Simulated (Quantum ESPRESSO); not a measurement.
# The valence band of H3CF as photoemission sees it, part 2 of 8

Wanted: projected DOS of H3CF, weighted into photoemission and X-ray emission spectra, at several levels of theory.

Quantum ESPRESSO 7.5; DFT, PBE, plane waves, ultrasoft GBRV pseudopotentials, scalar-relativistic (the session's first sound run).

So far. Step 2 (The base run: self-consistent run): At this level the gap is 7.18 eV on the k-mesh of the self-consistent run, which can miss the band edges.

**3. The base run: levels for the DOS**

The levels for the density of states are solved on the fixed potential, without another SCF cycle.

Contents of nscf.in:

```
&control
  calculation = 'nscf'
  prefix = 'pes'
  outdir = './tmp'
  pseudo_dir = './pp'
  verbosity = 'high'
/
&system
  ibrav = 0
  nat = 20
  ntyp = 3
  ecutwfc = 40.0
  ecutrho = 200.0
  occupations = 'smearing'
  nbnd = 68
  smearing = 'fd'
  degauss = 0.00147
/
&electrons
  conv_thr = 1.2e-07
  mixing_beta = 0.5
  electron_maxstep = 120
  diago_full_acc = .true.
/
ATOMIC_SPECIES
F 18.9984 f_pbe_v1.4.uspp.F.UPF
C 12.0110 c_pbe_v1.2.uspp.F.UPF
H 1.0080 h_pbe_v1.4.uspp.F.UPF
CELL_PARAMETERS angstrom
 3.959800000 0.000000000 0.000000000
 0.000000000 7.502300000 0.000000000
 -2.638778853 0.000000000 6.300296375
ATOMIC_POSITIONS crystal
F 0.679800000 0.689700000 0.692300000
F 0.320200000 0.189700000 0.807700000
F 0.320200000 0.310300000 0.307700000
F 0.679800000 0.810300000 0.192300000
C 0.875700000 0.849900000 0.731000000
C 0.124300000 0.349900000 0.769000000
C 0.124300000 0.150100000 0.269000000
C 0.875700000 0.650100000 0.231000000
H 0.732400000 0.940600000 0.791400000
H 0.267600000 0.440600000 0.708600000
H 0.267600000 0.059400000 0.208600000
H 0.732400000 0.559400000 0.291400000
H 0.885000000 0.901300000 0.587600000
H 0.115000000 0.401300000 0.912400000
H 0.115000000 0.098700000 0.412400000
H 0.885000000 0.598700000 0.087600000
H 0.147100000 0.828600000 0.849500000
H 0.852900000 0.328600000 0.650500000
H 0.852900000 0.171400000 0.150500000
H 0.147100000 0.671400000 0.349500000
K_POINTS automatic
10 6 6 0 0 0
```

Started as:

```sh
OMP_NUM_THREADS=1 mpirun -n 4 pw.x -nk 4 -in nscf.in > nscf.out
```

The log of the run:

```text
[banner, memory and clock lines left out]
Program PWSCF v.7.5 starts

          URL

     Atomic positions and unit cell read from directory:
     ./tmp/pes.save/

     Message from routine setup:
     using ibrav=0 with symmetry is DISCOURAGED, use correct ibrav instead

     G-vector sticks info

     bravais-lattice index     =            0
     lattice parameter (alat)  =       7.4829  a.u.
     unit-cell volume          =    1263.0637 (a.u.)^3
     number of atoms/cell      =           20
     number of atomic types    =            3
     number of electrons       =        56.00
     number of Kohn-Sham states=           68
     kinetic-energy cutoff     =      40.0000  Ry
     charge density cutoff     =     200.0000  Ry
     Exchange-correlation=  SLA  PW   PBX  PBC
                           (   1   4   3   4   0   0   0)

     celldm(1)=   7.482938  celldm(2)=   0.000000  celldm(3)=   0.000000
     celldm(4)=   0.000000  celldm(5)=   0.000000  celldm(6)=   0.000000

     crystal axes: (cart. coord. in units of alat)
               a(1) = (   1.000000   0.000000   0.000000 )
               a(2) = (   0.000000   1.894616   0.000000 )
               a(3) = (  -0.666392   0.000000   1.591064 )

     reciprocal axes: (cart. coord. in units 2 pi/alat)
               b(1) = (  1.000000 -0.000000  0.418834 )
               b(2) = (  0.000000  0.527811 -0.000000 )
               b(3) = (  0.000000  0.000000  0.628510 )

     PseudoPot. # 1 for F  read from file:
     ./pp/f_pbe_v1.4.uspp.F.UPF
     Pseudo is Ultrasoft, Zval =  7.0
     Generated by new atomic code, or converted to UPF format
     Using radial grid of  799 points,  4 beta functions with:
                l(1) =   0
                l(2) =   0
                l(3) =   1
                l(4) =   1
     Q(r) pseudized with  8 coefficients,  rinner =    0.950   0.950   0.950

     PseudoPot. # 2 for C  read from file:
     ./pp/c_pbe_v1.2.uspp.F.UPF
     Pseudo is Ultrasoft + core correction, Zval =  4.0
     Generated by new atomic code, or converted to UPF format
     Using radial grid of  721 points,  4 beta functions with:
                l(1) =   0
                l(2) =   0
                l(3) =   1
                l(4) =   1
     Q(r) pseudized with  8 coefficients,  rinner =    1.100   1.100   1.100

     PseudoPot. # 3 for H  read from file:
     ./pp/h_pbe_v1.4.uspp.F.UPF
     Pseudo is Ultrasoft, Zval =  1.0
     Generated by new atomic code, or converted to UPF format
     Using radial grid of  615 points,  2 beta functions with:
                l(1) =   0
                l(2) =   0
     Q(r) pseudized with  8 coefficients,  rinner =    0.700

     atomic species   valence    mass     pseudopotential
     F                 7.00    18.99840     F ( 1.00)
     C                 4.00    12.01100     C ( 1.00)
     H                 1.00     1.00800     H ( 1.00)

      4 Sym. Ops., with inversion, found ( 2 have fractional translation)

                                    s                        frac. trans.

      isym =  1     identity

 cryst.   s( 1) = (     1          0          0      )
                  (     0          1          0      )
                  (     0          0          1      )

 cart.    s( 1) = (  1.0000000  0.0000000  0.0000000 )
                  (  0.0000000  1.0000000  0.0000000 )
                  (  0.0000000  0.0000000  1.0000000 )

      isym =  2     180 deg rotation - cart. axis [0,1,0]

 cryst.   s( 2) = (    -1          0          0      )    f =(  0.0000000 )
                  (     0          1          0      )       (  0.5000000 )
                  (     0          0         -1      )       ( -0.5000000 )

 cart.    s( 2) = ( -1.0000000  0.0000000 -0.0000000 )    f =(  0.3331960 )
                  (  0.0000000  1.0000000  0.0000000 )       (  0.9473079 )
                  (  0.0000000  0.0000000 -1.0000000 )       ( -0.7955321 )

      isym =  3     inversion

 cryst.   s( 3) = (    -1          0          0      )
                  (     0         -1          0      )
                  (     0          0         -1      )

 cart.    s( 3) = ( -1.0000000  0.0000000 -0.0000000 )
                  (  0.0000000 -1.0000000  0.0000000 )
                  (  0.0000000  0.0000000 -1.0000000 )

      isym =  4     inv. 180 deg rotation - cart. axis [0,1,0]

 cryst.   s( 4) = (     1          0          0      )    f =(  0.0000000 )
                  (     0         -1          0      )       (  0.5000000 )
                  (     0          0          1      )       ( -0.5000000 )

 cart.    s( 4) = (  1.0000000  0.0000000  0.0000000 )    f =(  0.3331960 )
                  (  0.0000000 -1.0000000  0.0000000 )       (  0.9473079 )
                  (  0.0000000  0.0000000  1.0000000 )       ( -0.7955321 )

   Cartesian axes

     site n.     atom                  positions (alat units)
         1        F      tau(   1) = (   0.2184569   1.3067166   1.1014938  )
         2        F      tau(   2) = (  -0.2180448   0.3594086   1.2851026  )
         3        F      tau(   3) = (   0.1151512   0.5878993   0.4895705  )
         4        F      tau(   4) = (   0.5516528   1.5352073   0.3059617  )
         5        C      tau(   5) = (   0.3885675   1.6102340   1.1630680  )
         6        C      tau(   6) = (  -0.3881554   0.6629261   1.2235284  )
         7        C      tau(   7) = (  -0.0549594   0.2843818   0.4279963  )
         8        C      tau(   8) = (   0.7217635   1.2316898   0.3675359  )
         9        H      tau(   9) = (   0.2050174   1.7820757   1.2591683  )
        10        H      tau(  10) = (  -0.2046053   0.8347678   1.1274282  )
        11        H      tau(  11) = (   0.1285906   0.1125402   0.3318960  )
        12        H      tau(  12) = (   0.5382134   1.0598481   0.4636361  )
        13        H      tau(  13) = (   0.4934281   1.7076173   0.9349094  )
        14        H      tau(  14) = (  -0.4930160   0.7603094   1.4516871  )
        15        H      tau(  15) = (  -0.1598200   0.1869986   0.6561549  )
        16        H      tau(  16) = (   0.8266241   1.1343065   0.1393772  )
        17        H      tau(  17) = (  -0.4190000   1.5698787   1.3516091  )
        18        H      tau(  18) = (   0.4194120   0.6225708   1.0349873  )
        19        H      tau(  19) = (   0.7526080   0.3247372   0.2394552  )
        20        H      tau(  20) = (  -0.0858040   1.2720451   0.5560770  )

   Crystallographic axes

     site n.     atom                  positions (cryst. coord.)
         1        F      tau(   1) = (  0.6798000  0.6897000  0.6923000  )
         2        F      tau(   2) = (  0.3202000  0.1897000  0.8077000  )
[...]
0.0000   0.0000   0.0000   0.0000   0.0000   0.0000   0.0000   0.0000
     0.0000   0.0000   0.0000   0.0000   0.0000   0.0000   0.0000   0.0000
     0.0000   0.0000   0.0000   0.0000

          k = 0.0000 0.0000 0.1048 (  5416 PWs)   bands (ev):

[...]
18.0723  18.2240  18.6352  18.8143

     occupation numbers
[...]
0.0000   0.0000   0.0000   0.0000

          k = 0.0000 0.0000 0.2095 (  5409 PWs)   bands (ev):

[...]
17.9471  18.0903  18.4258  19.0835

     occupation numbers
[...]
0.0000   0.0000   0.0000   0.0000

          k = 0.0000 0.0000-0.3143 (  5392 PWs)   bands (ev):

[...]
18.0479  18.0479  18.7799  18.7799

     occupation numbers
[...]
0.0000   0.0000   0.0000   0.0000

          k = 0.0000 0.0880 0.0000 (  5407 PWs)   bands (ev):

[...]
17.9883  18.0166  18.6945  18.7811

     occupation numbers
[...]
0.0000   0.0000   0.0000   0.0000

          k = 0.0000 0.0880 0.1048 (  5409 PWs)   bands (ev):

[...]
17.9388  18.0338  18.4409  18.8799

     occupation numbers
[...]
0.0000   0.0000   0.0000   0.0000

          k = 0.0000 0.0880 0.2095 (  5410 PWs)   bands (ev):

[...]
17.8165  17.9933  18.2389  19.3105

     occupation numbers
[...]
0.0000   0.0000   0.0000   0.0000

          k = 0.0000 0.0880-0.3143 (  5394 PWs)   bands (ev):

[...]
18.0547  18.0547  18.8910  18.8910

     occupation numbers
[...]
0.0000   0.0000   0.0000   0.0000

          k = 0.0000 0.1759 0.0000 (  5384 PWs)   bands (ev):

[...]
occupation numbers
[...]
k = 0.0000 0.1759 0.1048 (  5403 PWs)   bands (ev):

[...]
occupation numbers
[...]
k = 0.0000 0.1759 0.2095 (  5407 PWs)   bands (ev):

[...]
occupation numbers
[...]
k = 0.0000 0.1759-0.3143 (  5410 PWs)   bands (ev):

[...]
occupation numbers
[...]
k = 0.0000-0.2639 0.0000 (  5408 PWs)   bands (ev):

[...]
occupation numbers
[...]
k = 0.0000-0.2639 0.1048 (  5414 PWs)   bands (ev):

[...]
occupation numbers
[...]
k = 0.0000-0.2639 0.2095 (  5408 PWs)   bands (ev):

[...]
occupation numbers
[...]
k = 0.0000-0.2639-0.3143 (  5436 PWs)   bands (ev):

[...]
occupation numbers
[...]
k = 0.1000 0.0000 0.0419 (  5406 PWs)   bands (ev):

[...]
k = 0.1000 0.0000 0.1466 (  5411 PWs)   bands (ev):

[...]
k = 0.1000 0.0000 0.2514 (  5411 PWs)   bands (ev):

[...]
k = 0.1000 0.0000-0.2724 (  5391 PWs)   bands (ev):

[...]
k = 0.1000 0.0000-0.1676 (  5393 PWs)   bands (ev):

[...]
k = 0.1000 0.0000-0.0629 (  5405 PWs)   bands (ev):

[...]
k = 0.1000 0.0880 0.0419 (  5398 PWs)   bands (ev):

[...]
k = 0.1000 0.0880 0.1466 (  5404 PWs)   bands (ev):

[...]
k = 0.1000 0.0880 0.2514 (  5404 PWs)   bands (ev):

[...]
k = 0.1000 0.0880-0.2724 (  5404 PWs)   bands (ev):

[...]
k = 0.1000 0.0880-0.1676 (  5407 PWs)   bands (ev):

[...]
k = 0.1000 0.0880-0.0629 (  5395 PWs)   bands (ev):

[...]
k = 0.1000 0.1759 0.0419 (  5401 PWs)   bands (ev):

[...]
k = 0.1000 0.1759-0.2724 (  5409 PWs)   bands (ev):

[...]
k = 0.1000 0.1759-0.1676 (  5412 PWs)   bands (ev):

[...]
k = 0.1000 0.1759-0.0629 (  5415 PWs)   bands (ev):

[...]
k = 0.1000-0.2639 0.0419 (  5410 PWs)   bands (ev):

[...]
k = 0.1000-0.2639 0.1466 (  5410 PWs)   bands (ev):

[...]
k = 0.1000-0.2639 0.2514 (  5404 PWs)   bands (ev):

[...]
k = 0.1000-0.2639-0.2724 (  5420 PWs)   bands (ev):

[...]
k = 0.1000-0.2639-0.1676 (  5420 PWs)   bands (ev):

[...]
k = 0.1000-0.2639-0.0629 (  5414 PWs)   bands (ev):

[...]
k = 0.2000 0.0000 0.2933 (  5407 PWs)   bands (ev):

[...]
k = 0.2000 0.0000-0.2305 (  5413 PWs)   bands (ev):

[...]
k = 0.2000 0.0000-0.1257 (  5406 PWs)   bands (ev):

[...]
k = 0.2000 0.0000-0.0210 (  5382 PWs)   bands (ev):

[...]
k = 0.2000 0.0880 0.0838 (  5397 PWs)   bands (ev):

[...]
k = 0.2000 0.0880 0.1885 (  5404 PWs)   bands (ev):

[...]
k = 0.2000 0.0880 0.2933 (  5406 PWs)   bands (ev):

[...]
9.5070   9.8658
[... cut ...]
8901   8.1247   8.3045   8.4569   8.8278   9.0829
[...]
k = 0.2000 0.1759-0.1257 (  5408 PWs)   bands (ev):

[...]
k = 0.2000 0.1759-0.0210 (  5403 PWs)   bands (ev):

[...]
k = 0.2000-0.2639 0.0838 (  5400 PWs)   bands (ev):

[...]
k = 0.2000-0.2639 0.1885 (  5388 PWs)   bands (ev):

[...]
k = 0.2000-0.2639 0.2933 (  5414 PWs)   bands (ev):

[...]
k = 0.2000-0.2639-0.2305 (  5416 PWs)   bands (ev):

[...]
k = 0.2000-0.2639-0.1257 (  5394 PWs)   bands (ev):

[...]
occupation numbers
[...]
k = 0.2000-0.2639-0.0210 (  5410 PWs)   bands (ev):

[...]
occupation numbers
[...]
k = 0.3000 0.0000 0.1257 (  5398 PWs)   bands (ev):

[...]
occupation numbers
[...]
k = 0.3000 0.0000 0.2304 (  5414 PWs)   bands (ev):

[...]
occupation numbers
[...]
0.0000   0.0000   0.0000   0.0000

          k = 0.3000 0.0000 0.3352 (  5408 PWs)   bands (ev):

[...]
18.9141  19.1440  19.3908  19.4541

     occupation numbers
[...]
0.0000   0.0000   0.0000   0.0000

          k = 0.3000 0.0000-0.1886 (  5400 PWs)   bands (ev):

[...]
18.5741  19.0575  19.3464  19.4958

     occupation numbers
[...]
0.0000   0.0000   0.0000   0.0000

          k = 0.3000 0.0000-0.0839 (  5402 PWs)   bands (ev):

[...]
18.3183  18.7798  19.1172  19.3389

     occupation numbers
[...]
0.0000   0.0000   0.0000   0.0000

          k = 0.3000 0.0000 0.0209 (  5386 PWs)   bands (ev):

[...]
12.9153  13.5905  13.6628  14.0213  14.0458  14.3765  14.6519  15.0251
    15.3249  16.0573  16.3877  16.7998  16.9233  17.5328  17.5744  18.2687
    18.4401  18.5887  18.6334  19.2405

     occupation numbers
     1.0000   1.0000   1.0000   1.0000   1.0000   1.0000   1.0000   1.0000
     1.0000   1.0000   1.0000   1.0000   1.0000   1.0000   1.0000   1.0000
     1.0000   1.0000   1.0000   1.0000   1.0000   1.0000   1.0000   1.0000
     1.0000   1.0000   1.0000   1.0000   0.0000   0.0000   0.0000   0.0000
     0.0000   0.0000   0.0000   0.0000   0.0000   0.0000   0.0000   0.0000
     0.0000   0.0000   0.0000   0.0000   0.0000   0.0000   0.0000   0.0000
     0.0000   0.0000   0.0000   0.0000   0.0000   0.0000
```

Wall time 99 s (4 MPI ranks of Intel Xeon Platinum 8488C (Sapphire Rapids), shared host); 6.6 min of CPU time.

This step gave:

```
Fermi energy : 3.044 eV
```

(Continued in part 3 of 8.)

[Logs are printed without paths, hosts, clocks, repeated set-up lines and the standing remarks that a program may print on its own settings, such as how far it seeks lower states.]

[Hosts, paths, dates, database ids (printed as entryN), source tags and the programs' standing remarks are cut or masked in the printed files.]

[Maps of the electrostatic potential energy from the unnamed code leave out the sawtooth potential of an applied field or a dipole correction, so their vacuum need not be flat; work functions include it.]

[Peak lists hold at most the 14 tallest peaks of each spectrum; further lines can be left out.]
